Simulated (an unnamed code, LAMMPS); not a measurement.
# Ge in place of Si at several sites of glassy 69SiO2-9K2O-9ZnO-12BaO (mol %) (89 atoms): runs compared

Aim: make Ge in place of Si at several sites of glassy 69SiO2-9K2O-9ZnO-12BaO (mol %) (89 atoms), relax each, and compare their energies.

Computed with the unnamed code: Kohn-Sham DFT, RPBE, PAW (set soft_2), plane waves.

## (1) The cell as built

The cell holds 89 atoms: 22 Si, 6 K, 3 Zn, 4 Ba and 54 O. Its edges and angles: a = 11.126 Å, b = 11.126 Å, c = 11.126 Å, α = 90.0°, β = 90.0°, γ = 90.0°. 89 atoms (22 Si, 6 K, 3 Zn, 4 Ba, 54 O) placed at random at 2.94 g/cm³, melted at 4000 K for 10 ps at fixed volume with the Morse and Coulomb pair potential with partial charges (Pedone, Malavasi, Menziani, Cormack and Segre, J. Phys. Chem. B 110, 11780 (2006)). Quenched from 4000 K to 300 K at 10 K/ps and fixed volume, held 10 ps at zero pressure.

Limits known from the start: The quench rate of 10 K/ps is orders of magnitude faster than experiment, which tends to freeze in extra defects. The network of bonds at the start is that of the classical potential that made the cell, and needn't be the one that DFT or experiment would give. Sampling is at Γ alone, for a cell whose shortest periodic width is 11 Å. Spin–orbit coupling is left out, which matters for the levels of the heavy elements.

## (2) The reference run

The reference is a single point at the end of the relaxation.

Every defect cell starts from the geometry of this run and is relaxed in the fixed cell.

Its input, with most atom lines left out:

```yaml
crystal:
  lattice:
    - [11.12561, 0.0, 0.0]
    - [0.0, 11.12561, 0.0]
    - [0.0, 0.0, 11.12561]
  atoms:
    - { symbol: Si, position: [0.79932, 0.1793, 0.5024] }
    - { symbol: Si, position: [0.64868, 0.94197, 0.22696] }
    - { symbol: Si, position: [0.56622, 0.60482, 0.51043] }
    - { symbol: Si, position: [0.39037, 0.39329, 0.10101] }
    - { symbol: Si, position: [0.82118, 0.34526, 0.73549] }
    - { symbol: Si, position: [0.5389, 0.04062, 0.46216] }
    - { symbol: Si, position: [0.8904, 0.81985, 0.18914] }
    [... atom lines 8 to 89 left out ...]
kpoints:
  mp_grid: { grid: [1, 1, 1] }
hamiltonian:
  xc: rpbe
scf:
  occupations: { method: fixed }
output:
  forces: true
  stress: true
  populations: intrinsic
  dos:
    method: { smearing: { sigma: 0.1 } }
    de: 0.1
    projected: { site_lists: { Ba: [Ba], K: [K], O: [O], Si: [Si], Zn: [Zn] } }
  eigenvalues: true
  write_density: true
  write_potential: true
  volumetric_format: npy
```

* free energy per atom: -988.2486 eV/atom
* r.m.s. force component: 0.0151 eV/Å
* pressure: 1.639 GPa

Filled and empty levels are parted by 3.91 eV (at Γ alone); a semilocal functional tends to put such gaps too low. In a disordered cell it changes from sample to sample, and tail or defect levels can set it.

## (3) The runs

Each row is one run, on 4 threads of Arm Neoverse V1, shared host. The free energy is the program's total, comparable only between runs with the same functional, potentials and atoms.

```
                                 run  atoms    outcome  ionic steps, all passes  free energy (eV)     time  host memory (GiB)
           Single point at the start     89  converged                        -        -87945.659     18 s                1.7
                          Relaxation     89  converged                       16        -87954.128  3.1 min                1.7
Single point at the relaxed geometry     89  converged                        -        -87954.128     29 s                1.8
       Ge on a site of Si, site Si17     89  converged                        9        -91612.186  5.8 min                3.0
        Ge on a site of Si, site Si1     89  converged                       11        -91612.534  7.3 min                3.0
        Ge on a site of Si, site Si8     89  converged                        8        -91612.426  5.5 min                3.0
       Ge on a site of Si, site Si15     89  converged                        9        -91612.308  6.4 min                3.0
       Ge on a site of Si, site Si13     89  converged                       11        -91612.565  6.9 min                2.9
       Ge on a site of Si, site Si22     89  converged                        8        -91612.345  5.6 min                3.0
```

In some runs the program notes that starting moments were not kept.

Local excerpt of 11 atoms (numbers count through the whole input) about site Si13, the cheapest one, after relaxation; x, y, z are measured from there.

```
atom      x      y      z  distance (Å)
Ge13   0.02   0.04  -0.01          0.04
 O44   0.03   1.59   0.76          1.76
 O56   0.55   0.00  -1.70          1.79
 O82  -1.70  -0.55  -0.03          1.79
 O76   1.13  -1.20   0.75          1.81
 Si7  -2.71  -0.05  -1.30          3.00
Zn31  -0.48   1.17  -3.03          3.29
 O50  -2.21   1.35  -2.03          3.29
Si11   1.72  -2.25   1.84          3.38
Zn30  -0.84   2.08   2.57          3.41
 K23   2.29   2.22  -1.32          3.46
```

## (4) The sites compared

All these cells hold the same atoms, so their energies can be compared with no chemical potential.

```
site  neighbours  mean distance (Å)  atoms within 6 Å  energy over the best site (eV)  before relaxation (eV)  gain on relaxing (eV)
Si13          O4               1.66                59                            0.00                    0.00                   1.08
 Si1          O4               1.66                55                            0.03                    0.03                   1.08
 Si8          O4               1.65                59                            0.14                    0.20                   1.15
Si22          O4               1.64                63                            0.22                    0.31                   1.18
Si15          O4               1.64                57                            0.26                    0.34                   1.16
Si17          O4               1.63                59                            0.38                    0.51                   1.22
```

Neighbours are those of the relaxed host within 2.08 Å (O-Si); other pairs aren't counted.

## (5) Outcome

The cheapest site is Si13 (4 neighbours, O4); the dearest, Si17 (4 neighbours, O4), costs 0.38 eV more. Over 6 sites the energy falls with the mean distance to neighbours (correlation -0.99). Relaxation gains 1.1 to 1.2 eV and leaves the best site the same.

Caveats: Defects are neutral and interact with their images. The reference ran with fixed occupations, but 6 of the 6 defect cells with fermi-dirac smearing of 0.025 eV, spin polarised. In a disordered cell the relaxation can also rearrange atoms far from the site. In the spin-polarised runs the search for a state of lower energy was switched off. Only 6 of the 22 Si sites were tried; unless symmetry makes the others alike to these, a cheaper one may exist. The pressure of 1.6 GPa means that a free cell would grow at this level.

The DFT runs together took 41 min of wall time.

[Logs are printed without paths, hosts, clocks, repeated set-up lines and the standing remarks that a program may print on its own settings, such as how far it seeks lower states.]

[Hosts, paths, dates, database ids (printed as entryN), source tags and the programs' standing remarks are cut or masked in the printed files.]
